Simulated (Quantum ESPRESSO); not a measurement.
# Bands by layer and vacuum level of the (100) face of bcc Na (8-atom slab), part 5 of 9

Aim: the bands that angle-resolved photoemission would see on the (100) face of bcc Na (8-atom slab), and the vacuum level.

Quantum ESPRESSO 7.5; DFT, PBEsol, plane waves, ultrasoft GBRV pseudopotentials, scalar-relativistic.

So far, work function, upper face (eV): step 4 (planar potential and vacuum level) 2.63.

## 7. Before relaxation: self-consistent run

The unrelaxed cell shows how much of the result comes from relaxation.

Input file scf.in:

```
&control
  calculation = 'scf'
  prefix = 'pes'
  outdir = './tmp'
  pseudo_dir = './pp'
  tprnfor = .true.
/
&system
  ibrav = 0
  nat = 8
  ntyp = 1
  ecutwfc = 40.0
  ecutrho = 200.0
  occupations = 'smearing'
  nbnd = 54
  smearing = 'fd'
  degauss = 0.00367
/
&electrons
  conv_thr = 4.8e-08
  mixing_beta = 0.3
  electron_maxstep = 120
  mixing_mode = 'local-TF'
/
ATOMIC_SPECIES
Na 22.9898 na_pbesol_v1.5.uspp.F.UPF
CELL_PARAMETERS angstrom
 4.282000000 0.000000000 0.000000000
 0.000000000 4.282000000 0.000000000
 0.000000000 0.000000000 27.987000000
ATOMIC_POSITIONS crystal
Na 1.000000000 1.000000000 0.767749312
Na 0.500000000 0.500000000 0.691249509
Na 1.000000000 1.000000000 0.614749705
Na 0.500000000 0.500000000 0.538249902
Na 1.000000000 1.000000000 0.461750098
Na 0.500000000 0.500000000 0.385250295
Na 1.000000000 1.000000000 0.308750491
Na 0.500000000 0.500000000 0.232250688
K_POINTS automatic
10 10 1 0 0 0
```

Started as:

```console
$ OMP_NUM_THREADS=1 mpirun -n 4 pw.x -nk 4 -in scf.in > scf.out
```

The log of the run:

```text
[banner, memory and clock lines left out]
Program PWSCF v.7.5 starts

          URL

     Message from routine setup:
     using ibrav=0 with symmetry is DISCOURAGED, use correct ibrav instead

     G-vector sticks info

     bravais-lattice index     =            0
     lattice parameter (alat)  =       8.0918  a.u.
     unit-cell volume          =    3462.9504 (a.u.)^3
     number of atoms/cell      =            8
     number of atomic types    =            1
     number of electrons       =        72.00
     number of Kohn-Sham states=           54
     kinetic-energy cutoff     =      40.0000  Ry
     charge density cutoff     =     200.0000  Ry
     scf convergence threshold =      4.8E-08
     mixing beta               =       0.3000
     number of iterations used =            8  local-TF  mixing
     Exchange-correlation= SLA  PW   PSX  PSC
                           (   1   4  10   8   0   0   0)

     celldm(1)=   8.091807  celldm(2)=   0.000000  celldm(3)=   0.000000
     celldm(4)=   0.000000  celldm(5)=   0.000000  celldm(6)=   0.000000

     crystal axes: (cart. coord. in units of alat)
               a(1) = (   1.000000   0.000000   0.000000 )
               a(2) = (   0.000000   1.000000   0.000000 )
               a(3) = (   0.000000   0.000000   6.535965 )

     reciprocal axes: (cart. coord. in units 2 pi/alat)
               b(1) = (  1.000000  0.000000  0.000000 )
               b(2) = (  0.000000  1.000000  0.000000 )
               b(3) = (  0.000000  0.000000  0.153000 )

     PseudoPot. # 1 for Na read from file:
     ./pp/na_pbesol_v1.5.uspp.F.UPF
     Pseudo is Ultrasoft, Zval =  9.0
     Generated by new atomic code, or converted to UPF format
     Using radial grid of  819 points,  5 beta functions with:
                l(1) =   0
                l(2) =   0
                l(3) =   1
                l(4) =   1
                l(5) =   2
     Q(r) pseudized with  8 coefficients,  rinner =    1.250   1.250   1.250
                                                       1.250   1.250

     atomic species   valence    mass     pseudopotential
     Na                9.00    22.98980     Na( 1.00)

     16 Sym. Ops., with inversion, found ( 8 have fractional translation)

   Cartesian axes

     site n.     atom                  positions (alat units)
         1        Na     tau(   1) = (   1.0000000   1.0000000   5.0179823  )
         2        Na     tau(   2) = (   0.5000000   0.5000000   4.5179823  )
         3        Na     tau(   3) = (   1.0000000   1.0000000   4.0179822  )
         4        Na     tau(   4) = (   0.5000000   0.5000000   3.5179823  )
         5        Na     tau(   5) = (   1.0000000   1.0000000   3.0179822  )
         6        Na     tau(   6) = (   0.5000000   0.5000000   2.5179823  )
         7        Na     tau(   7) = (   1.0000000   1.0000000   2.0179822  )
         8        Na     tau(   8) = (   0.5000000   0.5000000   1.5179823  )

     number of k points=    21  Fermi-Dirac smearing, width (Ry)=  0.0037
                       cart. coord. in units 2pi/alat
        k(    1) = (   0.0000000   0.0000000   0.0000000), wk =   0.0200000
        k(    2) = (   0.0000000   0.1000000   0.0000000), wk =   0.0800000
        k(    3) = (   0.0000000   0.2000000   0.0000000), wk =   0.0800000
        k(    4) = (   0.0000000   0.3000000   0.0000000), wk =   0.0800000
        k(    5) = (   0.0000000   0.4000000   0.0000000), wk =   0.0800000
        k(    6) = (   0.0000000  -0.5000000   0.0000000), wk =   0.0400000
        k(    7) = (   0.1000000   0.1000000   0.0000000), wk =   0.0800000
        k(    8) = (   0.1000000   0.2000000   0.0000000), wk =   0.1600000
        k(    9) = (   0.1000000   0.3000000   0.0000000), wk =   0.1600000
        k(   10) = (   0.1000000   0.4000000   0.0000000), wk =   0.1600000
        k(   11) = (   0.1000000  -0.5000000   0.0000000), wk =   0.0800000
        k(   12) = (   0.2000000   0.2000000   0.0000000), wk =   0.0800000
        k(   13) = (   0.2000000   0.3000000   0.0000000), wk =   0.1600000
        k(   14) = (   0.2000000   0.4000000   0.0000000), wk =   0.1600000
        k(   15) = (   0.2000000  -0.5000000   0.0000000), wk =   0.0800000
        k(   16) = (   0.3000000   0.3000000   0.0000000), wk =   0.0800000
        k(   17) = (   0.3000000   0.4000000   0.0000000), wk =   0.1600000
        k(   18) = (   0.3000000  -0.5000000   0.0000000), wk =   0.0800000
        k(   19) = (   0.4000000   0.4000000   0.0000000), wk =   0.0800000
        k(   20) = (   0.4000000  -0.5000000   0.0000000), wk =   0.0800000
        k(   21) = (  -0.5000000  -0.5000000   0.0000000), wk =   0.0200000

     Dense  grid:   165439 G-vectors     FFT dimensions: (  40,  40, 240)

     Smooth grid:   118393 G-vectors     FFT dimensions: (  36,  36, 216)

     Initial potential from superposition of free atoms

     starting charge      71.9486, renormalised to      72.0000

     negative rho (up, down):  4.700E-04 0.000E+00
     Starting wfcs are   40 randomized atomic wfcs +   14 random wfcs

     per-process dynamical memory:   181.0 Mb

     Self-consistent Calculation

     iteration #  1     ecut=    40.00 Ry     beta= 0.30
     Davidson diagonalization with overlap
     ethr =  1.00E-02,  avg # of iterations =  8.0

     Threshold (ethr) on eigenvalues was too large:
     Diagonalizing with lowered threshold

     Davidson diagonalization with overlap
     ethr =  3.43E-04,  avg # of iterations =  4.9

     negative rho (up, down):  8.836E-06 0.000E+00

     total energy              =    -761.28895970 Ry
     estimated scf accuracy    <       0.24743900 Ry

     iteration #  2     ecut=    40.00 Ry     beta= 0.30
     Davidson diagonalization with overlap
     ethr =  3.44E-04,  avg # of iterations =  1.0

     total energy              =    -761.26065331 Ry
     estimated scf accuracy    <       0.17921132 Ry

     iteration #  3     ecut=    40.00 Ry     beta= 0.30
     Davidson diagonalization with overlap
     ethr =  2.49E-04,  avg # of iterations =  6.9

     total energy              =    -761.27206227 Ry
     estimated scf accuracy    <       0.00788295 Ry

     iteration #  4     ecut=    40.00 Ry     beta= 0.30
     Davidson diagonalization with overlap
     ethr =  1.09E-05,  avg # of iterations =  8.0

     total energy              =    -761.27261322 Ry
     estimated scf accuracy    <       0.02074142 Ry

     iteration #  5     ecut=    40.00 Ry     beta= 0.30
     Davidson diagonalization with overlap
     ethr =  1.09E-05,  avg # of iterations =  2.3

     total energy              =    -761.27196381 Ry
     estimated scf accuracy    <       0.01183562 Ry

     iteration #  6     ecut=    40.00 Ry     beta= 0.30
     Davidson diagonalization with overlap
     ethr =  1.09E-05,  avg # of iterations =  5.7

     total energy              =    -761.27160525 Ry
     estimated scf accuracy    <       0.00516932 Ry

     iteration #  7     ecut=    40.00 Ry     beta= 0.30
     Davidson diagonalization with overlap
     ethr =  7.18E-06,  avg # of iterations =  5.0

     total energy              =    -761.27158705 Ry
     estimated scf accuracy    <       0.00158557 Ry

     iteration #  8     ecut=    40.00 Ry     beta= 0.30
     Davidson diagonalization with overlap
     ethr =  2.20E-06,  avg # of iterations =  6.0

     total energy              =    -761.27171454 Ry
     estimated scf accuracy    <       0.00006146 Ry

     iteration #  9     ecut=    40.00 Ry     beta= 0.30
     Davidson diagonalization with overlap
     ethr =  8.54E-08,  avg # of iterations =  2.0

     total energy              =    -761.27175407 Ry
     estimated scf accuracy    <       0.00004042 Ry

     iteration # 10     ecut=    40.00 Ry     beta= 0.30
     Davidson diagonalization with overlap
     ethr =  5.61E-08,  avg # of iterations =  4.5

     total energy              =    -761.27176353 Ry
     estimated scf accuracy    <       0.00001780 Ry

     iteration # 11     ecut=    40.00 Ry     beta= 0.30
     Davidson diagonalization with overlap
     ethr =  2.47E-08,  avg # of iterations =  1.7

     total energy              =    -761.27176364 Ry
     estimated scf accuracy    <       0.00000183 Ry

     iteration # 12     ecut=    40.00 Ry     beta= 0.30
     Davidson diagonalization with overlap
     ethr =  2.54E-09,  avg # of iterations =  2.3

     total energy              =    -761.27176375 Ry
     estimated scf accuracy    <       0.00000056 Ry

     iteration # 13     ecut=    40.00 Ry     beta= 0.30
     Davidson diagonalization with overlap
     ethr =  7.80E-10,  avg # of iterations =  1.9

     End of self-consistent calculation

          k = 0.0000 0.0000 0.0000 ( 14823 PWs)   bands (ev):

   -53.3341 -53.3341 -52.9494 -52.9494 -52.9478 -52.9478 -52.9248 -52.9235
   -25.4243 -25.4243 -25.4081 -25.4081 -25.4081 -25.4081 -25.0398 -25.0396
   -25.0367 -25.0367 -25.0365 -25.0365 -25.0297 -25.0296 -25.0265 -25.0265
   -25.0260 -25.0260 -25.0129 -25.0108 -25.0108 -25.0019 -25.0008 -25.0008
    -3.1923  -2.8920  -2.3830  -1.7041  -0.8928  -0.0190   0.8309   1.7327
     2.1810   3.3207   3.3811   4.3779   4.6497   4.6497   4.6655   4.9134
     4.9135   4.9168   5.1626   5.2840   5.3699   5.3699

          k = 0.0000 0.1000 0.0000 ( 14771 PWs)   bands (ev):

   -53.3341 -53.3341 -52.9493 -52.9493 -52.9479 -52.9479 -52.9248 -52.9235
   -25.4243 -25.4243 -25.4085 -25.4085 -25.4081 -25.4081 -25.0400 -25.0397
   -25.0375 -25.0374 -25.0364 -25.0362 -25.0295 -25.0291 -25.0266 -25.0266
   -25.0265 -25.0262 -25.0128 -25.0114 -25.0107 -25.0016 -25.0011 -25.0010
    -3.1079  -2.8081  -2.2997  -1.6216  -0.8113   0.0612   0.9091   1.8079
     2.2578   3.1784   3.3489   3.5521   3.6128   4.0356   4.6863   4.7214
     4.8622   4.9853   5.3147   5.4418   5.4795   5.5350

          k = 0.0000 0.2000 0.0000 ( 14796 PWs)   bands (ev):

   -53.3341 -53.3341 -52.9492 -52.9492 -52.9479 -52.9479 -52.9247 -52.9236
   -25.4242 -25.4242 -25.4095 -25.4095 -25.4080 -25.4080 -25.0406 -25.0402
   -25.0393 -25.0392 -25.0354 -25.0353 -25.0291 -25.0283 -25.0274 -25.0271
   -25.0270 -25.0267 -25.0127 -25.0124 -25.0103 -25.0020 -25.0014 -25.0010
[...]
4.9368   5.0762   5.1123   5.2009   5.5576   5.6577

          k = 0.0000 0.3000 0.0000 ( 14782 PWs)   bands (ev):

[...]
4.1439   4.7453   5.2967   5.5270   5.5608   5.6189

          k = 0.0000 0.4000 0.0000 ( 14766 PWs)   bands (ev):

[...]
4.5601   4.6434   4.7084   5.1091   5.8023   6.0685

          k = 0.0000-0.5000 0.0000 ( 14740 PWs)   bands (ev):

[...]
4.2209   4.2209   5.3008   5.3008   5.4344   5.4344

          k = 0.1000 0.1000 0.0000 ( 14761 PWs)   bands (ev):

[...]
4.5237   4.5410   5.1844   5.3318   5.4688   5.4951

          k = 0.1000 0.2000 0.0000 ( 14779 PWs)   bands (ev):

[...]
4.1499   4.2735   4.5339   5.1219   5.1932   5.7039

          k = 0.1000 0.3000 0.0000 ( 14787 PWs)   bands (ev):

[...]
4.0836   4.4390   4.5093   4.8062   4.9092   5.5085

          k = 0.1000 0.4000 0.0000 ( 14762 PWs)   bands (ev):

[...]
4.4515   4.5764   4.7003   4.9967   5.0398   5.1752

          k = 0.1000-0.5000 0.0000 ( 14758 PWs)   bands (ev):

[...]
4.2912   4.2912   5.1495   5.1495   5.3071   5.3072

          k = 0.2000 0.2000 0.0000 ( 14771 PWs)   bands (ev):

[...]
3.9933   4.1810   4.1993   4.2464   4.8928   5.1502

          k = 0.2000 0.3000 0.0000 ( 14781 PWs)   bands (ev):

[...]
3.6575   4.1633   4.2582   4.4585   4.5688   4.9558

          k = 0.2000 0.4000 0.0000 ( 14789 PWs)   bands (ev):

[...]
3.9392   4.0064   4.1704   4.6874   4.7265   4.9899

          k = 0.2000-0.5000 0.0000 ( 14782 PWs)   bands (ev):

[...]
4.0953   4.0953   4.2409   4.2409   4.6569   4.6569

          k = 0.3000 0.3000 0.0000 ( 14802 PWs)   bands (ev):

[...]
3.4731   3.7022   4.0855   4.3694   4.6525   4.7161

          k = 0.3000 0.4000 0.0000 ( 14841 PWs)   bands (ev):

[...]
3.6221   3.6759   3.8114   3.8784   4.2601   4.3029

          k = 0.3000-0.5000 0.0000 ( 14846 PWs)   bands (ev):

[...]
3.5054   3.5054   3.7255   3.7255   4.2461   4.2462

          k = 0.4000 0.4000 0.0000 ( 14844 PWs)   bands (ev):

[...]
3.0101   3.3614   3.4738   3.4752   3.9014   4.1672

          k = 0.4000-0.5000 0.0000 ( 14840 PWs)   bands (ev):

[...]
0.1556   0.1556   0.4377   0.4377   0.9193   0.9193   1.5550   1.5550
     1.8088   1.8088   2.0812   2.0812   2.3496   2.3496   2.5404   2.5404
     3.1775   3.1775   3.3219   3.3219   3.9854   3.9854

          k =-0.5000-0.5000 0.0000 ( 14888 PWs)   bands (ev):

   -53.3340 -53.3340 -52.9488 -52.9488 -52.9481 -52.9481 -52.9240 -52.9240
   -25.4236 -25.4236 -25.4118 -25.4118 -25.4118 -25.4118 -25.0430 -25.0430
   -25.0426 -25.0426 -25.0336 -25.0336 -25.0332 -25.0332 -25.0294 -25.0294
   -25.0283 -25.0283 -25.0149 -25.0149 -25.0078 -25.0078 -25.0019 -25.0019
     0.6857   0.6857   0.9561   0.9561   1.1243   1.1243   1.4143   1.4143
     1.4241   1.4241   1.9020   1.9020   2.0636   2.0636   2.4964   2.4964
     2.8560   2.8560   3.4640   3.4640   3.7456   3.7456

     the Fermi energy is    -0.1417 ev

!    total energy              =    -761.27176390 Ry
     estimated scf accuracy    <       0.00000003 Ry
     smearing contrib. (-TS)   =      -0.00272353 Ry
     internal energy E=F+TS    =    -761.26904038 Ry

     The total energy is F=E-TS. E is the sum of the following terms:
     one-electron contribution =   -2067.80568810 Ry
     hartree contribution      =    1031.45222295 Ry
     xc contribution           =    -112.35665976 Ry
     ewald contribution        =     387.44108454 Ry

     convergence has been achieved in  13 iterations

     Forces acting on atoms (cartesian axes, Ry/au):

     atom    1 type  1   force =     0.00000000    0.00000000   -0.00212777
     atom    2 type  1   force =     0.00000000    0.00000000   -0.00020655
     atom    3 type  1   force =     0.00000000    0.00000000   -0.00018286
     atom    4 type  1   force =     0.00000000    0.00000000   -0.00001749
     atom    5 type  1   force =     0.00000000    0.00000000    0.00001749
     atom    6 type  1   force =     0.00000000    0.00000000    0.00018286
     atom    7 type  1   force =     0.00000000    0.00000000    0.00020655
     atom    8 type  1   force =     0.00000000    0.00000000    0.00212777

     Total force =     0.003034     Total SCF correction =     0.000227

     XML data file, charge density, pseudopotentials, collected wavefunctions

                                        0.00s GPU  (     465 calls)
```

Wall time 1.9 min (4 MPI ranks of Arm Neoverse V2, shared host); 7.4 min of CPU time.

This step gave:

```
free energy  : -10357.6300 eV
Fermi energy : -0.1417 eV
```

## 8. Before relaxation: planar potential

pp.x writes the bare plus Hartree potential and average.x takes its planar mean, whose flat part in the vacuum is the vacuum level.

Input file pp.in:

```
&inputpp
  prefix = 'pes'
  outdir = './tmp'
  filplot = 'v.dat'
  plot_num = 11
/
```

Input file average.in:

```
1
v.dat
1.0
400
3
3.779
```

Started as:

```console
$ OMP_NUM_THREADS=1 pp.x -in pp.in > pp.out
$ OMP_NUM_THREADS=1 average.x < average.in > average.out
```

The log of the run:

```text
[banner, memory and clock lines left out]
Program POST-PROC v.7.5 starts

          URL

     ./tmp/pes.save/

     IMPORTANT: XC functional enforced from input :
     Exchange-correlation= PBESOL
                           (   1   4  10   8   0   0   0)
     Any further DFT definition will be discarded
     Please, verify this is what you really want

     G-vector sticks info

     Calling punch_plot, plot_num =  11
     Writing data to file  v.dat
     Message from routine chdens:
     namelist plot not found or invalid, exiting
```

Elapsed: 1.8 s, on 1 MPI rank.

This step gave:

- work function, upper face: 2.630 eV
- work function, lower face: 2.630 eV

The planar mean, electrostatic potential oscillates, so the rows of the table below give means over windows of 2.17 Å about each position, cut where the curve ends. Its maxima inside the range that stand out by 2 % of the span (Å: eV): 6.5: 17.2, 8.6: 17.3, 10.8: 17.3, 12.9: 17.3, 15.0: 17.3, 17.2: 17.3, 19.4: 17.3, 21.5: 17.2. Its minima: 5.7: 0.907, 7.3: 0.751, 9.4: 0.737, 12.1: 0.772, 14.3: 0.797, 15.9: 0.772, 18.5: 0.737, 20.7: 0.751, 22.2: 0.907.

From the Fermi level. The planar mean, electrostatic potential by z; means over each step:

```csv
z (Å),"planar mean, electrostatic potential (eV)"
1.08,2.63
3.25,2.58
5.42,4.64
7.59,7.24
9.77,7.25
11.93,7.27
14.11,7.28
16.27,7.26
18.45,7.24
20.62,7.20
22.79,3.21
24.95,2.59
27.12,2.63
```

(Continued in part 6 of 9.)

[Logs are printed without paths, hosts, clocks, repeated set-up lines and the standing remarks that a program may print on its own settings, such as how far it seeks lower states.]

[Hosts, paths, dates, database ids (printed as entryN), source tags and the programs' standing remarks are cut or masked in the printed files.]

[Maps of the electrostatic potential energy from the unnamed code leave out the sawtooth potential of an applied field or a dipole correction, so their vacuum need not be flat; work functions include it.]
